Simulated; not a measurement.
# AlCuCl4 (P-42c): V_Cu, q = −1, part 2 of 2

Wanted: the geometry of V_Cu at charge −1 in AlCuCl4 (P-42c), and the states that it brings. We take a cell of 48 host atoms with 1 Cu taken out.

Plane-wave PAW DFT, PBEsol; relaxation and single points of a defect supercell at fixed charge in a uniform background.

So far: The starting structure; Relaxing the atoms, PBEsol.

## 3. Single point on the relaxed structure

Level of this step: plane-wave PAW DFT, PBEsol; single point of a charged defect supercell on the structure relaxed with PBEsol.

This run also reports how far each state near the gap is spread.

File qm1.point/input.yaml:

```yaml
crystal:
  checkpoint: "../qm1.relax.run"
  host: checkpoint
total_charge: -1
basis:
  ecutwfc: 420
  xc_grid: 2
hamiltonian:
  xc: pbesol
kpoints:
  mp_grid: { grid: [1, 1, 1] }
scf:
  occupations: { method: fermi_dirac, width: 0.01 }
  max_iter: 100
output:
  forces: true
  eigenvalues: true
  charged_corrections:
    epsilon: [3.12, 3.12, 3.28]
    static_epsilon: [4.27, 4.27, 5.45]
    defect_position: [0.25, 0.75, 0.5]
  eigenstates: { localisation: true }
  populations: true
  band_densities: [{ bands: [v1, v1] }, { bands: [c1, c1] }]
  write_density: true
  write_potential: true
  volumetric_format: npy
  elf: true
checkpoint:
  read: "../qm1.relax.run"
  write: "../qm1.point.run"
  compress: false
  write_wavefunctions: false
  write_every: 100000
```

Launch:

```bash
dft run input.yaml --threads 4 --pin off --max-ram 6594MiB --backend cpu --events-out ev --progress --plain --runs-dir out
```

Numbers of over 12 decimals in the logs are rounded to 6 here.

Output:

```text
[...]
crystal.checkpoint: the structure is that of <dir>, a `relax` run, at its step 4: its result, under pbesol at a charge of -1 e; 47 atoms read, 0 with a starting moment; crystal.structure_sha256 for this input is
[...]
Crystal: 47 atoms, lattice volume = 1158.261 Å³
Basis set: ecut = 420 eV, 22517 PW (Γ), exchange–correlation on 180×180×180 points (8 copies of the dense FFT grid, shifted against one another)
Bands: 238, of which v1, the nominal top of the filled ones, is band 191 counted from 1 (190 counted from 0)
Symmetry: 1 space group operations
[...]
k-points: 1
[...]
SCF iter   2: F=-84314.947250 eV  HF=-84314.947250 eV  |F-HF|=1.10e-8  |Δ(HF+E_count)|=   2.58e-6  Δρ=1.24e-6  dr2=3.21e-8  ethr=2.01e-11  ⟨swp⟩=8.0  Hψ=1332  notcnv=0
SCF 1 converged in 2 iterations: F = -84314.947250 eV  dr2 = 3.21e-8
[...]
SCF converged after 2 iterations
Free energy (F): -84314.947250 eV
[...]
Internal energy: -84314.947250 eV  (E = F + TS)
E sigma→0 (E₀):  -84314.947250 eV
Fermi energy:    4.645028 eV
[...]
--- Forces (eV/Å), atoms counted from 1 ---
  atom   1  Al     0.00724673    -0.00031006    -0.00041693
  atom   2  Al     0.00189819    -0.00121260    -0.01017593
  [... 1 atom left out ...]
  atom   4  Al    -0.00127018    -0.01420765    -0.00779728
  atom   5  Al     0.00746989    -0.00181350     0.00583574
  atom   6  Al    -0.01300857     0.00000530     0.00256698
  [... 14 atoms left out ...]
  atom  21  Cl    -0.00733783     0.00233961     0.00084652
  [... 3 atoms left out ...]
  atom  25  Cl    -0.00528566     0.00280481    -0.00146366
  [... 3 atoms left out ...]
  atom  29  Cl    -0.00449452    -0.00043190    -0.00012768
  [... 3 atoms left out ...]
  atom  33  Cl    -0.00247879     0.00170339     0.01017456
  [... 5 atoms left out ...]
  atom  39  Cl     0.00241958    -0.00829394    -0.00922051
  [... 5 atoms left out ...]
  atom  45  Cl     0.00108342    -0.00387223    -0.00614363
  [... 2 atoms left out ...]
  max |Σ_I F_I| component: 8.89e-5 eV/Å
[...]
F Makov-Payne    = n/a  (the rows are of the electrons' constant alone; dft place-levels tells what screens the charge)
[...]
--- Band table (eV) ---
[...]
--- Löwdin populations: 47 sites ---
  site symbol       q [e]
     0     Al      2.1507
     1     Al      2.1499
  [... 1 atom left out ...]
     3     Al      2.1505
     4     Al      2.1498
     5     Al      2.1504
  [... 14 atoms left out ...]
    20     Cl      7.2994
  [... 3 atoms left out ...]
    24     Cl      7.3139
  [... 3 atoms left out ...]
    28     Cl      7.3142
  [... 3 atoms left out ...]
    32     Cl      7.3136
  [... 5 atoms left out ...]
    38     Cl      7.3000
  [... 5 atoms left out ...]
    44     Cl      7.3137
  [... 2 atoms left out ...]
  spilling = 0.007291 (of n_electrons = 382.000000)
--- Band densities, each state counted as filled ---
  window                                       electrons  max residual (eV)  cut levels
  bands: [v1, v1]                               2.000000            8.8e-10           0
  bands: [c1, c1]                               2.000000             1.2e-4           0
```

Wall time 6.3 s (4 threads of Arm Neoverse V2, shared host); peak memory 1.3 GiB.

States next to the filling edge at the first k-point, on the run's own zero (eigenstates.tsv). The participation number counts the atoms that a state is spread over, of 47; bands count from 0.

```csv
spin,band,energy (eV),occupation,participation,largest share on,share
both,185,3.125,2.00,6.6,Cu13,0.26
both,186,3.154,2.00,6.1,Cu10,0.23
both,187,3.186,2.00,8.0,Cu12,0.23
both,188,3.194,2.00,1.9,Cu12,0.72
both,189,3.198,2.00,1.9,Cu12,0.72
both,190,3.296,2.00,3.0,Cu12,0.56
both,191,5.994,0.00,42.8,Cu14,0.04
both,192,7.206,0.00,22.8,Cu14,0.11
both,193,7.380,0.00,26.8,Cu10,0.07
both,194,7.437,0.00,30.7,Al7,0.08
both,195,7.442,0.00,35.5,Al1,0.06
```

Under PBEsol at the zone centre alone, the highest filled state is spread over 3 of 47 atoms, and the lowest empty one, 2.70 eV above it, is spread over 43 of 47 atoms.

Löwdin populations of the atoms near the centre, and their excess over far atoms of the same element, which can also hold differences between inequivalent host sites (the log counts sites from 0):

| atom | distance from the centre (Å) | electrons | excess |
| --- | --- | --- | --- |
| Cl45 | 2.35 | 7.314 | 0.024 |
| Cl33 | 2.36 | 7.314 | 0.024 |
| Cl29 | 2.37 | 7.314 | 0.025 |
| Cl25 | 2.39 | 7.314 | 0.025 |
| Al4 | 3.62 | 2.150 | 0.000 |
| Al6 | 3.62 | 2.150 | 0.000 |
| Al5 | 3.64 | 2.150 | -0.001 |
| Al2 | 3.65 | 2.150 | -0.001 |

Smooth density of the highest filled band in the ab plane at fractional z = 0.500, through the centre, with atoms of Cu and Cl within 0.45 Å of it.

Ten steps, logarithmic in the rise over the least value, from '0' (0.00 Å⁻³) to '9' (0.15 Å⁻³), each cell a mean:
```
00001222100000113886101112100000000
00000121100000011244101112210000000
00000122100000000111000101110000000
00000011100000000000000000000000000
00000000000000000000000000000000000
00000000000001000000000000000001121
10000000000012201100000000000000232
00000000000012212210000000000011111
00000000000001101210000000000001111
00000000000000000000000000000000011
30100000000000000000000000000001256
96100001100000000000000111000001259
88510112210000000000000122100000004
24311212221000000000001111000000000
01100110110000000000000111000000000
00000000000000000000000000000000000
00000000000000000000000135300000000
00000000000000111000000137861000000
10000000000000122100000003774101012
10000000000000111000000000232001112
10000000000000111100000000010001101
00000000000000000000000000000000000
00000000000000145400000000000000000
00001221000001248971000000000000000
```
Columns run along a (12.5 Å), rows up along b (12.5 Å). Atoms in or near the plane, at fractional coordinates: Cu at (0.00, 0.50), Cu at (0.50, 0.00), Cu at (0.75, 0.25), Cl at (0.19, 0.95), Cl at (0.70, 0.45), Cl at (0.44, 0.67), Cl at (0.93, 0.18), Cl at (0.43, 0.18), Cl at (0.93, 0.68), Cl at (0.20, 0.45), Cl at (0.70, 0.95).

Smooth density of the lowest empty band in the ab plane at fractional z = 0.500, through the centre, with atoms of Cu and Cl within 0.45 Å of it.

Ten steps, logarithmic in the rise over the least value, from '0' (0.00 × 1e-2 Å⁻³) to '9' (1.38 × 1e-2 Å⁻³), each cell a mean:
```
33203677512456777656636997345665544
43310235520234567777644666335665544
44332101101223456777652343135565555
54443322112222334566654211345555555
55443333222221123455554433444555555
34443333322210122234554444444332223
31333222233210467523444444433213456
62122222233320247740344444443225679
51223222333332025630345555555433577
55543223344443211102345566666655554
77753001344444332223444556666677876
76751564235554433333332223456677875
66753887425555444443202467524556787
88752665314555554444313669951345678
77763354124556555555542468731334456
66665310134556666666666554555443345
56665433344555555666677887788631124
46665544444432223455677886878626763
25665544444312467623556788767648996
14565544444313569950345678888636665
14555544444442357741334456787643442
34444444455555554455543345677654211
33321112345567776777642124566655433
33202564234567775777734663356655443
```
Columns run along a (12.5 Å), rows up along b (12.5 Å). Atoms in or near the plane, at fractional coordinates: Cu at (0.00, 0.50), Cu at (0.50, 0.00), Cu at (0.75, 0.25), Cl at (0.19, 0.95), Cl at (0.70, 0.45), Cl at (0.44, 0.67), Cl at (0.93, 0.18), Cl at (0.43, 0.18), Cl at (0.93, 0.68), Cl at (0.20, 0.45), Cl at (0.70, 0.95).

Electrostatic potential energy in the ab plane at fractional z = 0.500, through the centre, with atoms of Cu and Cl within 0.45 Å of it. With pseudopotentials it is smooth inside the atoms' cores, unlike the true potential.

Ten even steps from '0' (-47 eV) to '9' (9 eV), each cell a mean:
```
99996102699999972003784114799999999
99996100389999997657884000589999999
99999754699999999999998534799999999
99999999999999999999999988999999999
99999999999999999999999999999999999
99999999999999888999999999999998779
89999999999997313699999999999973114
69999999999996100389999999999983001
79999999999998622589999999999997434
89999999999999988899999999999999888
36899999999999999999999999999999863
01588778999999999999998778999999830
01587212689999999999984114799999862
66887200279999999999984000589999997
99999743589999999999998533799999999
99999998999999999999999888899999999
99999999999999999999999863368999999
99999999999998778999999840015888789
89999999999986213799999962004873114
69999999999995100489999997667873001
79999999999998533689999999999997424
99999999999999988899999999999999988
99999999999999974458999999999999999
99998768999999850004898778999999999
```
Columns run along a (12.5 Å; values clipped at the 3rd and 97th percentile), rows up along b (12.5 Å). Atoms in or near the plane, at fractional coordinates: Cu at (0.00, 0.50), Cu at (0.50, 0.00), Cu at (0.75, 0.25), Cl at (0.19, 0.95), Cl at (0.70, 0.45), Cl at (0.44, 0.67), Cl at (0.93, 0.18), Cl at (0.43, 0.18), Cl at (0.93, 0.68), Cl at (0.20, 0.45), Cl at (0.70, 0.95).

## 4. One more run at this charge

The first relaxation is repeated from undisplaced atoms, with a change in its input.

File qm1.try1/input.yaml:

```yaml
crystal:
  lattice:
    - [-5.41419251, 5.41419251, 9.87823215]
    - [5.41419251, -5.41419251, 9.87823215]
    - [5.41419251, 5.41419251, -9.87823215]
  atoms:
    - { symbol: Al, position: [0.375, 0.125, 0.25] }
    - { symbol: Al, position: [0.375, 0.625, 0.75] }
    - { symbol: Al, position: [0.875, 0.125, 0.75] }
[... 1 atom line left out ...]
    - { symbol: Al, position: [0.375, 0.125, 0.75] }
    - { symbol: Al, position: [0.375, 0.625, 0.25] }
    - { symbol: Al, position: [0.875, 0.125, 0.25] }
[... 11 atom lines left out ...]
    - { symbol: Cl, position: [0.55372254, 0.07143163, 0.75116377] }
[... 2 atom lines left out ...]
    - { symbol: Cl, position: [0.32026786, 0.80255876, 0.24883623] }
[... 3 atom lines left out ...]
    - { symbol: Cl, position: [0.32143163, 0.80372254, 0.75116377] }
[... 3 atom lines left out ...]
    - { symbol: Cl, position: [0.19627746, 0.94744124, 0.5177091] }
[... 3 atom lines left out ...]
    - { symbol: Cl, position: [0.42973214, 0.67856837, 0.4822909] }
[... 5 atom lines left out ...]
    - { symbol: Cl, position: [0.92856837, 0.67973214, 0.4822909] }
    - { symbol: Cl, position: [0.19744124, 0.44627746, 0.5177091] }
[... 4 atom lines left out ...]
    - { symbol: Cl, position: [0.05255876, 0.57026786, 0.24883623] }
[... 1 atom line left out ...]
    - { symbol: Cl, position: [0.55255876, 0.57026786, 0.74883623] }
  supercell: [1, 1, 1]
  defects: [{ vacancy: 13 }]
total_charge: -1
basis:
  ecutwfc: 420
  xc_grid: 2
hamiltonian:
  xc: pbesol
kpoints:
  mp_grid: { grid: [1, 1, 1] }
scf:
  occupations: { method: fermi_dirac, width: 0.01 }
  max_iter: 100
output:
  forces: true
  charged_corrections:
    epsilon: [3.12, 3.12, 3.28]
    static_epsilon: [4.27, 4.27, 5.45]
    defect_position: [0.25, 0.75, 0.5]
relax:
  f_tol: 0.03
  max_steps: 40
  escape_saddle: false
```

Output:

```text
[...]
Crystal: 47 atoms, lattice volume = 1158.261 Å³
Basis set: ecut = 420 eV, 22517 PW (Γ), exchange–correlation on 180×180×180 points (8 copies of the dense FFT grid, shifted against one another)
Bands: 238, of which v1, the nominal top of the filled ones, is band 191 counted from 1 (190 counted from 0)
Symmetry: 4 space group operations
[...]
k-points: 1
[...]
SCF iter   1: F=—  HF=-84315.822540 eV  |F-HF|=—  |Δ(HF+E_count)|=         —  Δρ=2.61e-2  dr2=5.71e0  ethr=1.77e-3  ⟨swp⟩=8.0  Hψ=1058  notcnv=0  defer=19
[...]
SCF iter  10: F=-84314.771877 eV  HF=-84314.771887 eV  |F-HF|=1.01e-5  |Δ(HF+E_count)|=   2.26e-6  Δρ=3.24e-5  dr2=7.57e-6  ethr=5.89e-9  ⟨swp⟩=4.0  Hψ=741  notcnv=0
SCF 1 converged in 10 iterations: F = -84314.771877 eV  dr2 = 7.57e-6
[...]
relax step   1: F+E_penalty+E_count = -84314.77187739 eV  Δ(F+E_penalty+E_count) = +0.000e0 eV  max|allowed force component| = 6.444e-1 eV/Å  Δτ_max = 0.0000 Å  (10 SCF iters, dr2 threshold 2.25e-5 eV, accepted)
[...]
relax step   2: F+E_penalty+E_count = -84314.91712348 eV  Δ(F+E_penalty+E_count) = -1.452e-1 eV  max|allowed force component| = 2.913e-1 eV/Å  Δτ_max = 0.0839 Å  (6 SCF iters, dr2 threshold 2.60e-5 eV, accepted)
[...]
relax step   5: F+E_penalty+E_count = -84314.94830833 eV  Δ(F+E_penalty+E_count) = -1.374e-3 eV  max|allowed force component| = 4.151e-2 eV/Å  Δτ_max = 0.0152 Å  (8 SCF iters, accepted)
[...]
relax step   6: F+E_penalty+E_count = -84314.94923302 eV  Δ(F+E_penalty+E_count) = -9.247e-4 eV  max|allowed force component| = 8.363e-3 eV/Å  Δτ_max = 0.0182 Å  (8 SCF iters, accepted)
NSCF: frozen V_eff on 1 k-points
[...]
SCF converged after 8 iterations
Free energy (F): -84314.949233 eV
[...]
Internal energy: -84314.949233 eV  (E = F + TS)
E sigma→0 (E₀):  -84314.949233 eV
Fermi energy:    4.644719 eV
[...]
--- Forces (eV/Å), atoms counted from 1 ---
  atom   1  Al    -0.00417952    -0.00424208     0.00606549
  atom   2  Al    -0.00340764     0.00196499    -0.00318680
  [... 1 atom left out ...]
  atom   4  Al     0.00340764    -0.00196499    -0.00318680
  atom   5  Al     0.00196499     0.00340764     0.00318680
  atom   6  Al    -0.00196499    -0.00340764     0.00318680
  [... 14 atoms left out ...]
  atom  21  Cl    -0.00083953     0.00645632    -0.00213926
  [... 3 atoms left out ...]
  atom  25  Cl    -0.00185548     0.00041783    -0.00239394
  [... 3 atoms left out ...]
  atom  29  Cl     0.00041783     0.00185548     0.00239394
  [... 3 atoms left out ...]
  atom  33  Cl    -0.00041783    -0.00185548     0.00239394
  [... 6 atoms left out ...]
  atom  40  Cl     0.00645632     0.00083953     0.00213926
  [... 4 atoms left out ...]
  atom  45  Cl     0.00185548    -0.00041783    -0.00239394
  [... 2 atoms left out ...]
  max |Σ_I F_I| component: 4.77e-18 eV/Å
[...]
--- Band table (eV) ---
[...]
--- Relaxed structure (6 steps of the walk, 6 accepted, 0 SCFs on fresh bases) ---
  F+E_penalty+E_count = -84314.94923302 eV   max|allowed force component| = 8.363e-3 eV/Å
  atoms:
    - { symbol: Al, position: [0.374339, 0.124035, 0.247987] }
    - { symbol: Al, position: [0.375308, 0.633825, 0.756656] }
    [... 1 atom left out ...]
    - { symbol: Al, position: [0.877169, 0.618652, 0.243344] }
    - { symbol: Al, position: [0.366175, 0.122831, 0.741483] }
    - { symbol: Al, position: [0.381348, 0.624692, 0.258517] }
    [... 14 atoms left out ...]
    - { symbol: Cl, position: [0.323616, 0.798909, 0.247711] }
    [... 3 atoms left out ...]
    - { symbol: Cl, position: [0.325255, 0.809123, 0.761350] }
    [... 3 atoms left out ...]
    - { symbol: Cl, position: [0.190877, 0.952226, 0.516131] }
    [... 3 atoms left out ...]
    - { symbol: Cl, position: [0.436095, 0.674745, 0.483869] }
    [... 6 atoms left out ...]
    - { symbol: Cl, position: [0.201091, 0.448802, 0.524707] }
    [... 4 atoms left out ...]
    - { symbol: Cl, position: [0.047774, 0.563905, 0.238650] }
    [... 2 atoms left out ...]
```

The job ended after 38 s (4 threads; peak memory 1.4 GiB).

The change under test: symmetric start. Keys that steer the run, such as step limits, occupations and the start, can differ too, as the input shows.

The steps of the relaxation:

| step | energy less that of the first step (eV) | largest force component (eV/Å) |
| --- | --- | --- |
| 1 | 0.0000 | 0.6444 |
| 2 | -0.1452 | 0.2913 |
| 3 | -0.1728 | 0.0715 |
| 4 | -0.1751 | 0.0605 |
| 5 | -0.1764 | 0.0415 |
| 6 | -0.1774 | 0.0084 |

The run keeps the 4 symmetry operations that it works with, so distortions that break them were not tested.

The atoms that moved most (Å):

```csv
atom,dx,dy,dz,length
Al2,0.082,-0.010,0.024,0.086
Al6,0.010,0.082,-0.024,0.086
Al4,-0.082,0.010,0.024,0.086
Al5,-0.010,-0.082,-0.024,0.086
Cl25,0.064,0.047,-0.010,0.079
Cl45,-0.064,-0.047,-0.010,0.079
Cl33,-0.047,0.064,0.010,0.079
Cl29,0.047,-0.064,0.010,0.079
```

With the change (symmetric start) the relaxation ends 0.002 eV below the first, level with it.

From the caveats of place-levels on the PBEsol run of this state at the zone centre alone, each cut to its opening words:

- charge −1: how wide its charge is, is not read beside other atoms or cores, and a band state would take no correction
- charge −1: its only k-point is the zone centre, where a defect's energies can be off by tenths of an eV or more
- charge −1: its alignment with the host at atomic sites is doubtful: the mean over the far sites moves by +0.0623 eV from their farther parts to their nearer, more than [...]

The relaxation ends 3.8 meV an atom lower, with a largest force component of 0.0084 eV/Å.

## 5. Summary of results

| Quantity | Value |
| --- | --- |
| charge | −1 |
| total moment | none, the run has no spin polarisation |
| energy gained in the first finished relaxation of this state as set up | 0.81 eV, from the randomly displaced start |
| largest displacement from the ideal sites | 0.10 Å |
| atoms nearest to the centre | Cl 2.35, Cl 2.36, Cl 2.37, Cl 2.39, Al 3.62, Al 3.62, Al 3.64, Al 3.65 Å |
| correction by place-levels, image charge and alignment (PBEsol) | 0.64 eV |
| highest filled state at the first k-point | spread over 3 of 47 atoms |
| lowest empty state at the first k-point | 2.70 eV above it, spread over 43 of 47 atoms |

**Reading.** At charge −1 the cell relaxes by 0.81 eV from its start (a figure that depends in part on that start) in its first finished relaxation; after the last one (PBEsol) atoms stand up to 0.10 Å from the ideal sites; at the first k-point the highest filled state is spread over 3 of 47 atoms and the lowest empty one lies 2.70 eV above it. place-levels (PBEsol) holds charge −1 at 0 μB, and puts (0/−1) at 0.16 eV above the valence top, with a gap of 2.59 eV. The energy fell by 0.809 eV from the randomly displaced start; against the sites as typed, Al4 ends farthest off, by 0.10 Å, once the mean shift is taken out. With the change (symmetric start) the relaxation ends 0.002 eV below the first, level with it. Limits: sampling at the zone centre alone can move energies of charged and open-shell states by tenths of an eV or more in cells of this size; PBEsol makes the gap too small and tends to spread out bound carriers.

[Logs are printed without paths, hosts, clocks, repeated set-up lines and the standing remarks that a program may print on its own settings, such as how far it seeks lower states.]

[Hosts, paths, dates, database ids (printed as entryN), source tags and the programs' standing remarks are cut or masked in the printed files.]

[A defect's name tells the site on which it was built; relaxed atoms can leave that site.]

[For some hosts the program warned that the k-mesh of the response run may be too coarse for force constants and the static dielectric constant; such warnings are not shown here.]
